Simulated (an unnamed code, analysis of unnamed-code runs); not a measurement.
# AlN (P6_3mc): Be_Al, q = 0

How does the lattice of AlN (P6_3mc) respond to Be_Al at charge 0, and which states lie at the filling edge? The model is a cell of 96 host atoms with 1 Al taken out and 1 Be put in.

Calculated with the unnamed code; plane-wave PAW DFT, LDA; relaxation and single points of a defect supercell.

### Step 1. The starting structure

The cell holds 96 atoms: 47 Al, 48 N and 1 Be. Its edges and angles: a = 10.700 Å, b = 10.700 Å, c = 9.887 Å, α = 90.0°, β = 90.0°, γ = 120.0°. It derives from AlN (space group P6_3mc). Nearest the centre at fractional (0.667, 0.667, 0.499): Be77 at 0.00 Å, N82 at 1.88 Å, N84 at 1.88 Å, N83 at 1.88 Å, N92 at 1.89 Å, Al85 at 3.05 Å, Al73 at 3.05 Å, Al87 at 3.05 Å.

Known beforehand: the electronic dielectric constant, (4.50, 4.50, 4.73), and the static one, (8.21, 8.21, 9.77), from a response run on this crystal (DFPT, PBEsol) at that run's own cell.

The cell's shortest repeat is 9.9 Å.

Spin is on, and the cell's moment is fixed at 1 μB.

### Step 2. Relaxing the atoms, LDA

Random displacements of about 0.05 Å break the site symmetry at the start, so that the relaxation can reach a distorted minimum if there is one. Forces are taken at the zone centre alone. The electron count is odd, so at least one spin is unpaired; this run locks the moment at 1 μB.

q0_M1.relax_smeared/input.yaml reads:

```yaml
crystal:
  lattice:
    - [4.63315671, 2.67495427, 0.0]
    - [-4.63315671, 2.67495427, 0.0]
    - [0.0, 0.0, 4.94327145]
  atoms:
    - { symbol: Al, position: [0.0, 0.33333333, 0.49700755] }
    - { symbol: Al, position: [0.33333333, 0.0, 0.49700755] }
    - { symbol: Al, position: [0.66666667, 0.66666667, 0.49700755] }
    - { symbol: Al, position: [0.0, 0.66666667, 0.99700755] }
    - { symbol: Al, position: [0.33333333, 0.33333333, 0.99700755] }
    - { symbol: Al, position: [0.66666667, 0.0, 0.99700755] }
    - { symbol: "N", position: [0.0, 0.66666667, 0.37899245] }
    - { symbol: "N", position: [0.33333333, 0.33333333, 0.37899245] }
    - { symbol: "N", position: [0.66666667, 0.0, 0.37899245] }
    - { symbol: "N", position: [0.0, 0.33333333, 0.87899245] }
    - { symbol: "N", position: [0.33333333, 0.0, 0.87899245] }
    - { symbol: "N", position: [0.66666667, 0.66666667, 0.87899245] }
  supercell: [2, 2, 2]
  defects: [{ substitution: { at: 76, symbol: Be } }]
basis:
  ecutwfc: 420
  xc_grid: 2
hamiltonian:
  xc: lda
kpoints:
  mp_grid: { grid: [1, 1, 1] }
magnetization:
  spin_polarized: true
  initial_magnetization: 1
  spin_locking: { lock_magnetization: hard }
scf:
  occupations: { method: fermi_dirac, width: 0.01 }
  max_iter: 100
output:
  forces: true
  charged_corrections: { epsilon: [4.5, 4.5, 4.73], static_epsilon: [8.21, 8.21, 9.77] }
relax:
  f_tol: 0.01
  max_steps: 80
  random_displacement: { amplitude: 0.05, seed: 7284 }
checkpoint:
  write: "../q0_M1.relax_smeared.run"
  compress: false
  write_wavefunctions: true
  write_every: 100000
```

Command:

```
$ dft run input.yaml --threads 4 --pin off --max-ram 8478MiB --backend cpu --events-out ev --progress --plain --runs-dir out
```

Numbers of over 12 decimals in the logs are rounded to 6 here.

What it wrote:

```text
[... repeated set-up lines and file paths are left out, and long positions are rounded to six places ...]
Engine: dft, aarch64-unknown-linux-gnu
Pseudopotentials: kind: paw
Pseudopotential: Al, paw, valence charge 3, recommended cutoff 420 eV (normal), Al.paw
Pseudopotential: N, paw, valence charge 5, recommended cutoff 420 eV (normal), N.paw
Pseudopotential: Be, paw, valence charge 2, recommended cutoff 420 eV (normal), Be.paw
Functional definition: SPW92
  exchange = slater_x
  correlation = pw_c
Crystal: 96 atoms, lattice volume = 980.230 Å³
Basis set: ecut = 420 eV, 19239 PW (Γ), exchange–correlation on 144×144×144 points (8 copies of the dense FFT grid, shifted against one another)
Bands: 288, of which v1, the nominal top of the filled ones, is band 192 counted from 1 (191 counted from 0)
Symmetry: 1 space group operations
k-points: 1
Non-local potential: Al, projectors of the file, l = 0: 2, l = 1: 2, l = 2: 1
Non-local potential: N, projectors of the file, l = 0: 2, l = 1: 2, l = 2: 1
Non-local potential: Be, projectors of the file, l = 0: 2, l = 1: 2, l = 2: 1
PAW form: soft (Blöchl's): semilocal exchange-correlation on the pseudo side does not see the compensation charge
PAW frozen core: Al, regenerated for the run's functional, and the local potential with it (the file was generated under x = pbe(κ = 0.804, μ = 0.219515), c = pbe(β = 0.066725))
PAW frozen core: N, regenerated for the run's functional, and the local potential with it (the file was generated under x = pbe(κ = 0.804, μ = 0.219515), c = pbe(β = 0.066725))
PAW frozen core: Be, regenerated for the run's functional, and the local potential with it (the file was generated under x = pbe(κ = 0.804, μ = 0.219515), c = pbe(β = 0.066725))
PAW one-centre angular grid: Al, 110 points (default); XC on 64 Gauss nodes
PAW one-centre angular grid: N, 110 points (default); XC on 64 Gauss nodes
PAW one-centre angular grid: Be, 110 points (default); XC on 64 Gauss nodes
Initial density: superposition of atomic densities (chi_scale 0.1, normalization cell, long waves kept (reshape's long-wave potential 0.05 eV rms))
Starting moments: Σ|m| = 1 μB on 96 of 96 sites
Initial wavefunctions: pseudopotential atomic-orbital guess
Functional: x = slater, c = lda
SCF iter   1: F=—  HF=-42354.080682 eV  |F-HF|=—  |Δ(HF+E_count)|=         —  Δρ=6.89e-2 (↑6.89e-2 ↓6.87e-2)  dr2=2.23e2  dr2_m=1.96e-1  M=1.000 μB ∫|m|=1.019 μB  β_m=0.30  ethr=3.10e-3  ⟨swp⟩=6.0  Hψ=2506  notcnv=0  defer=44
preconditioner: auto → Resta (q_TF=auto, 2.333 Å⁻¹)  ε∞=3.6  [insulator: Δε(μ)=0.070 eV  Ē_g=14.268 eV  σ=0.010 eV  W_gap=0.94  n_scr=198 (ndim 8)  ℏωp=23.2 eV  f_vac=0.000  D(μ)=5.64/eV (n_scr^D=20)  ε∞_Penn≈3.6]
spin=Collinear: Resta preconditioning applied to the charge; magnetization (m = ρ↑ − ρ↓) channel mixes plain (no charge-response kernel on spin).
SCF iter   2: F=—  HF=-42299.208898 eV  |F-HF|=—  |Δ(HF+E_count)|=    5.49e1  Δρ=3.28e-2 (↑3.28e-2 ↓3.27e-2)  dr2=5.16e1  dr2_m=6.71e-2  M=1.000 μB ∫|m|=1.025 μB  β_m=0.42  ethr=3.10e-3  ⟨swp⟩=3.0  Hψ=1076  notcnv=0  defer=174
SCF iter   3: F=—  HF=-42283.575369 eV  |F-HF|=—  |Δ(HF+E_count)|=    1.56e1  Δρ=1.76e-2 (↑1.39e-2 ↓1.76e-2)  dr2=6.77e0  dr2_m=1.95e-1  M=1.000 μB ∫|m|=1.081 μB  β_m=0.52  ethr=3.10e-3  ⟨swp⟩=3.0  Hψ=812  notcnv=0  defer=174
SCF iter   4: F=—  HF=-42282.404883 eV  |F-HF|=—  |Δ(HF+E_count)|=    1.17e0  Δρ=9.59e-3 (↑7.48e-3 ↓9.59e-3)  dr2=2.44e0  dr2_m=4.71e-2  M=1.000 μB ∫|m|=1.070 μB  β_m=0.56  ethr=1.77e-3  ⟨swp⟩=2.0  Hψ=781  notcnv=0  defer=174
SCF iter   5: F=—  HF=-42281.887092 eV  |F-HF|=—  |Δ(HF+E_count)|=   5.18e-1  Δρ=4.55e-3 (↑9.51e-4 ↓4.55e-3)  dr2=3.30e-1  dr2_m=4.07e-2  M=1.000 μB ∫|m|=1.085 μB  β_m=0.56  ethr=6.37e-4  ⟨swp⟩=2.0  Hψ=714  notcnv=0  defer=174
SCF iter   6: F=—  HF=-42281.854305 eV  |F-HF|=—  |Δ(HF+E_count)|=   3.28e-2  Δρ=2.93e-3 (↑5.32e-4 ↓2.93e-3)  dr2=1.13e-1  dr2_m=1.90e-2  M=1.000 μB ∫|m|=1.085 μB  β_m=0.78  ethr=8.63e-5  ⟨swp⟩=2.0  Hψ=551  notcnv=0  defer=174
SCF iter   7: F=—  HF=-42281.846005 eV  |F-HF|=—  |Δ(HF+E_count)|=   8.30e-3  Δρ=8.81e-4 (↑4.29e-4 ↓8.81e-4)  dr2=1.63e-2  dr2_m=1.13e-3  M=1.000 μB ∫|m|=1.077 μB  β_m=0.65  ethr=2.95e-5  ⟨swp⟩=2.5  Hψ=709  notcnv=0  defer=174
SCF iter   8: F=—  HF=-42281.845018 eV  |F-HF|=—  |Δ(HF+E_count)|=   9.87e-4  Δρ=1.36e-3 (↑1.08e-4 ↓1.36e-3)  dr2=2.39e-2  dr2_m=3.98e-3  M=1.000 μB ∫|m|=1.080 μB  β_m=0.76  ethr=4.26e-6  ⟨swp⟩=2.0  Hψ=828  notcnv=0  defer=174
SCF iter   9: F=—  HF=-42281.844449 eV  |F-HF|=—  |Δ(HF+E_count)|=   5.68e-4  Δρ=7.54e-4 (↑1.20e-4 ↓7.54e-4)  dr2=8.08e-3  dr2_m=1.18e-3  M=1.000 μB ∫|m|=1.083 μB  β_m=0.57  ethr=4.26e-6  ⟨swp⟩=3.0  Hψ=718  notcnv=0  defer=174
SCF iter  10: F=—  HF=-42281.843994 eV  |F-HF|=—  |Δ(HF+E_count)|=   4.55e-4  Δρ=4.92e-4 (↑3.57e-5 ↓4.92e-4)  dr2=3.19e-3  dr2_m=5.30e-4  M=1.000 μB ∫|m|=1.082 μB  β_m=0.49  ethr=2.11e-6  ⟨swp⟩=2.0  Hψ=408  notcnv=0  defer=174
SCF iter  11: F=—  HF=-42281.843786 eV  |F-HF|=—  |Δ(HF+E_count)|=   2.09e-4  Δρ=1.02e-4 (↑1.76e-5 ↓1.02e-4)  dr2=1.53e-4  dr2_m=2.26e-5  M=1.000 μB ∫|m|=1.082 μB  β_m=0.51  ethr=8.33e-7  ⟨swp⟩=1.5  Hψ=547  notcnv=0  defer=174
SCF iter  12: F=—  HF=-42281.844731 eV  |F-HF|=—  |Δ(HF+E_count)|=   9.46e-4  Δρ=3.41e-5 (↑9.20e-6 ↓3.41e-5)  dr2=1.76e-5  dr2_m=2.40e-6  M=1.000 μB ∫|m|=1.082 μB  β_m=0.56  ethr=4.00e-8  ⟨swp⟩=1.5  Hψ=634  notcnv=0  defer=174
SCF iter  13: F=—  HF=-42281.844730 eV  |F-HF|=—  |Δ(HF+E_count)|=   1.01e-6  Δρ=1.36e-5 (↑2.07e-6 ↓1.36e-5)  dr2=2.35e-6  dr2_m=4.35e-7  M=1.000 μB ∫|m|=1.082 μB  β_m=0.58  ethr=6.53e-10  ⟨swp⟩=2.0  Hψ=1318  notcnv=0
SCF iter  14: F=-42281.844730 eV  HF=-42281.844730 eV  |F-HF|=4.49e-8  |Δ(HF+E_count)|=   1.30e-7  Δρ=1.89e-6 (↑9.53e-7 ↓1.89e-6)  dr2=6.65e-8  dr2_m=7.78e-9  M=1.000 μB ∫|m|=1.082 μB  ethr=6.15e-10  ⟨swp⟩=2.5  Hψ=972  notcnv=0
SCF 1 converged in 14 iterations: F = -42281.844730 eV  dr2 = 6.65e-8
  greatest PAW one-centre occupation: 0.786 electrons in one spin orbital (limit 2), on the N atom at site 23 (counted from 0), in its partial waves of l = 0
relax step   1: F+E_penalty+E_count = -42281.84473018 eV  Δ(F+E_penalty+E_count) = +0.000e0 eV  max|allowed force component| = 1.759e0 eV/Å  Δτ_max = 0.0000 Å  (14 SCF iters, dr2 threshold 2.50e-6 eV, accepted)
[... the SCF cycles and remarks between the steps are left out from here to the last step ...]
relax step   2: F+E_penalty+E_count = -42283.82503905 eV  Δ(F+E_penalty+E_count) = -1.980e0 eV  max|allowed force component| = 1.008e0 eV/Å  Δτ_max = 0.0950 Å  (8 SCF iters, dr2 threshold 1.00e-4 eV, accepted)
relax step   3: F+E_penalty+E_count = -42284.66637513 eV  Δ(F+E_penalty+E_count) = -8.413e-1 eV  max|allowed force component| = 4.045e-1 eV/Å  Δτ_max = 0.1277 Å  (8 SCF iters, dr2 threshold 6.35e-5 eV, accepted)
relax step   4: F+E_penalty+E_count = -42284.76137164 eV  Δ(F+E_penalty+E_count) = -9.500e-2 eV  max|allowed force component| = 8.287e-2 eV/Å  Δτ_max = 0.0499 Å  (6 SCF iters, dr2 threshold 2.64e-5 eV, accepted)
relax step   5: F+E_penalty+E_count = -42284.76440040 eV  Δ(F+E_penalty+E_count) = -3.029e-3 eV  max|allowed force component| = 2.302e-2 eV/Å  Δτ_max = 0.0183 Å  (7 SCF iters, dr2 threshold 4.29e-7 eV, accepted)
SCF iter   1: F=—  HF=-42284.763763 eV  |F-HF|=—  |Δ(HF+E_count)|=         —  Δρ=2.14e-4 (↑6.66e-5 ↓2.14e-4)  dr2=1.02e-3  dr2_m=8.21e-5  M=1.000 μB ∫|m|=1.102 μB  β_m=0.30  ethr=9.48e-7  ⟨swp⟩=4.0  Hψ=1326  notcnv=0  defer=174
SCF iter   2: F=—  HF=-42284.763654 eV  |F-HF|=—  |Δ(HF+E_count)|=   1.09e-4  Δρ=6.59e-5 (↑5.36e-5 ↓6.59e-5)  dr2=1.13e-4  dr2_m=1.08e-5  M=1.000 μB ∫|m|=1.102 μB  β_m=0.35  ethr=2.65e-7  ⟨swp⟩=2.0  Hψ=812  notcnv=0  defer=174
SCF iter   3: F=—  HF=-42284.763625 eV  |F-HF|=—  |Δ(HF+E_count)|=   2.84e-5  Δρ=3.88e-5 (↑3.18e-5 ↓3.88e-5)  dr2=3.81e-5  dr2_m=4.12e-6  M=1.000 μB ∫|m|=1.102 μB  β_m=0.53  ethr=2.96e-8  ⟨swp⟩=2.0  Hψ=691  notcnv=0  defer=174
SCF iter   4: F=—  HF=-42284.764585 eV  |F-HF|=—  |Δ(HF+E_count)|=   9.59e-4  Δρ=5.83e-6 (↑5.83e-6 ↓5.40e-6)  dr2=6.90e-7  dr2_m=5.55e-8  M=1.000 μB ∫|m|=1.102 μB  β_m=0.66  ethr=9.95e-9  ⟨swp⟩=2.0  Hψ=749  notcnv=0  defer=174
SCF iter   5: F=—  HF=-42284.764585 eV  |F-HF|=—  |Δ(HF+E_count)|=   1.21e-7  Δρ=2.25e-6 (↑1.87e-6 ↓2.25e-6)  dr2=1.52e-7  dr2_m=5.08e-9  M=1.000 μB ∫|m|=1.102 μB  β_m=0.63  ethr=2.61e-11  ⟨swp⟩=3.5  Hψ=1351  notcnv=0
iter 6 did not close the SCF: its close was put off for a magnetic moment that had not settled (scf_convergence_deferred on its scf_iter line)
SCF iter   6: F=-42284.764585 eV  HF=-42284.764585 eV  |F-HF|=1.75e-9  |Δ(HF+E_count)|=   3.06e-8  Δρ=4.89e-7 (↑4.40e-7 ↓4.89e-7)  dr2=5.14e-9  dr2_m=4.58e-10  M=1.000 μB ∫|m|=1.102 μB  β_m=0.74  ethr=2.61e-11  ⟨swp⟩=3.0  Hψ=1334  notcnv=0
SCF iter   7: F=-42284.764585 eV  HF=-42284.764585 eV  |F-HF|=1.07e-9  |Δ(HF+E_count)|=  9.46e-11  Δρ=2.26e-7 (↑1.85e-7 ↓2.26e-7)  dr2=1.54e-9  dr2_m=4.80e-11  M=1.000 μB ∫|m|=1.102 μB  ethr=1.34e-12  ⟨swp⟩=1.0  Hψ=1341  notcnv=0
SCF 6 converged in 7 iterations: F = -42284.764585 eV  dr2 = 1.54e-9
relax step   6: F+E_penalty+E_count = -42284.76458452 eV  Δ(F+E_penalty+E_count) = -1.841e-4 eV  max|allowed force component| = 9.304e-3 eV/Å  Δτ_max = 0.0043 Å  (7 SCF iters, accepted)
NSCF: frozen V_eff on 1 k-points
the band table was solved once a step of the walk had ended and its energy, with any forces and stress, was formed, with the checks that follow a solve (2751 applications of the Hamiltonian). They found nothing against the state; [...]
SCF converged after 7 iterations
Stability checked in part: among states of this total moment the steps that led to this state did not find it unstable. No probe was made; neither looks for a lower state of another moment (fixed_total_moment; see scf.lower_state_search)
Magnetization: 1.0000 μB (192.0000 up, 191.0000 down)
Absolute magnetization: 1.1060 μB (∫|ρ↑−ρ↓|, with the PAW one-centre terms)
Spin contamination: 0.0005 ħ² per cell (⟨S²⟩ above its minimum at these occupations)
Per-site moments (μB) at R_I (Å): [(0.000116541, 0.774601), (0.000116532, 0.774602), (0.000175347, 0.774225), [... 93 left out ...]
Free energy (F): -42284.764585 eV
Harris-Foulkes:  -42284.764585 eV  (|F-HF|=1.07e-9)
Internal energy: -42284.764584 eV  (E = F + TS)
E sigma→0 (E₀):  -42284.764584 eV
Entropy (-TS):   -0.000001 eV (-0.000 meV/atom)
Fermi energy:    7.111676 (↑ 9.254011, ↓ 7.026241) eV
--- Per-component energies (eV) ---
  E_band       = 677.226874
  E_kinetic    = 7649.444350
  E_local      = -10688.087600  (includes V_loc(G=0)·N_el)
  E_nonlocal   = 2759.094500
  E_hartree    = 3651.664927
  E_xc         = -4813.896995
  E_vxc        = -5161.894222  (∫ρ·V_xc dr)
  E_paw        = -26591.060279  (= ΣΔE_a)
  E_vpaw       = -1184.664265  (= ΣTr[D̂ρ^β])
  E_aug_tail   = 0.004373  (compensation charges beyond the density's cutoff)
  E_ewald      = -14258.418938
  E_core_change = 6.491078  (= ΣΔE_core)
  E_smearing   = -0.000001  (= −TS)
  E_closure    = -0.000000  (closes the sum)
  Σ components = -42284.764585   (vs F -42284.764585, Δ=0.00e0)
--- Forces (eV/Å), atoms counted from 1 ---
  atom   1  Al     0.00030193    -0.00118394     0.00006659
  atom   2  Al    -0.00023678    -0.00124401     0.00007631
  [... 70 atoms left out ...]
  atom  73  Al    -0.00154464    -0.00082083    -0.00164821
  [... 1 atom left out ...]
  atom  75  Al    -0.00001339     0.00161624    -0.00169894
  [... 1 atom left out ...]
  atom  77  Be    -0.00041783    -0.00064805    -0.00147138
  [... 4 atoms left out ...]
  atom  82  N     -0.00160142    -0.00082671    -0.00336277
  atom  83  N      0.00190015    -0.00075029    -0.00338371
  atom  84  N      0.00004814     0.00220703    -0.00361804
  atom  85  Al     0.00697054     0.00427631    -0.00193955
  atom  86  Al    -0.00711984     0.00427423    -0.00203718
  atom  87  Al    -0.00010895    -0.00849008    -0.00189960
  [... 4 atoms left out ...]
  atom  92  N      0.00021067    -0.00009238     0.00930414
  [... 4 atoms left out ...]
  max |Σ_I F_I| component: 6.68e-6 eV/Å
--- Band table (eV) ---
  k-point 0 ↑: bands = ["-8.1415", "-7.2344", "-7.2001", "-7.1559", [... 280 left out ...] "17.3445", "17.4874", "17.6816", "17.8796"]
  k-point 0 ↓: bands = ["-8.1247", "-7.2167", "-7.1818", "-7.1423", [... 280 left out ...] "17.3590", "17.5090", "17.7119", "17.8839"]
--- Relaxed structure (6 steps of the walk, 6 accepted, 0 SCFs on fresh bases) ---
  F+E_penalty+E_count = -42284.76458452 eV   max|allowed force component| = 9.304e-3 eV/Å
  atoms:
    - { symbol: Al, position: [-0.000467, 0.166223, 0.248905] }
    - { symbol: Al, position: [0.166015, -0.000257, 0.248905] }
    [... 70 atoms left out ...]
    - { symbol: Al, position: [0.502511, 0.666846, 0.252277] }
    [... 1 atom left out ...]
    - { symbol: Al, position: [0.830765, 0.830973, 0.252276] }
    [... 1 atom left out ...]
    - { symbol: Be, position: [0.666645, 0.666850, 0.494795] }
    [... 4 atoms left out ...]
    - { symbol: N, position: [0.506721, 0.666846, 0.443366] }
    - { symbol: N, position: [0.666636, 0.506932, 0.443366] }
    - { symbol: N, position: [0.826550, 0.826759, 0.443366] }
    - { symbol: Al, position: [0.501330, 0.666846, 0.743695] }
    - { symbol: Al, position: [0.666636, 0.501540, 0.743696] }
    - { symbol: Al, position: [0.831947, 0.832156, 0.743696] }
    [... 4 atoms left out ...]
    - { symbol: N, position: [0.666638, 0.666849, 0.686615] }
    [... 4 atoms left out ...]
```

Wall time 92 s (4 threads of Arm Neoverse V1, shared host); peak memory 1.8 GiB; 6 min of CPU time.

The steps of the relaxation:

```csv
step,energy less that of the first step (eV),largest force component (eV/Å)
1,0.0000,1.7586
2,-1.9803,1.0079
3,-2.8216,0.4045
4,-2.9166,0.0829
5,-2.9197,0.0230
6,-2.9199,0.0093
```

The atoms that moved most (Å, from the sites as typed, ahead of the random displacement, the mean shift of all atoms taken out):

```csv
atom,dx,dy,dz,length
N84,0.000,-0.072,0.038,0.082
N83,-0.063,0.036,0.038,0.082
N82,0.063,0.036,0.038,0.082
Al85,0.013,0.007,-0.048,0.050
Al86,-0.013,0.007,-0.048,0.050
Al87,0.000,-0.015,-0.048,0.050
Al74,-0.024,0.014,0.037,0.046
Al73,0.024,0.014,0.037,0.046
```

The largest force component ends at 0.0093 eV/Å, within the tolerance of 0.01 eV/Å. The energy fell by 2.92 eV, counted from the randomly displaced start.

Neighbours of Be77 at the end:

```csv
atom,distance (Å)
N84,1.785
N83,1.785
N82,1.785
N92,1.896
Al75,2.972
Al74,2.972
Al73,2.972
Al87,3.030
Al86,3.030
Al85,3.031
N80,3.041
Al28,3.052
Al54,3.052
Al78,3.052
Al52,3.052
Al76,3.052
```

[end of part 1 of 2]

[Logs are printed without paths, hosts, clocks, repeated set-up lines and the standing remarks that a program may print on its own settings, such as how far it seeks lower states.]

[Hosts, paths, dates, database ids (printed as entryN), source tags and the programs' standing remarks are cut or masked in the printed files.]

[A defect's name tells the site on which it was built; relaxed atoms can leave that site.]

[For some hosts the program warned that the k-mesh of the response run may be too coarse for force constants and the static dielectric constant; such warnings are not shown here.]
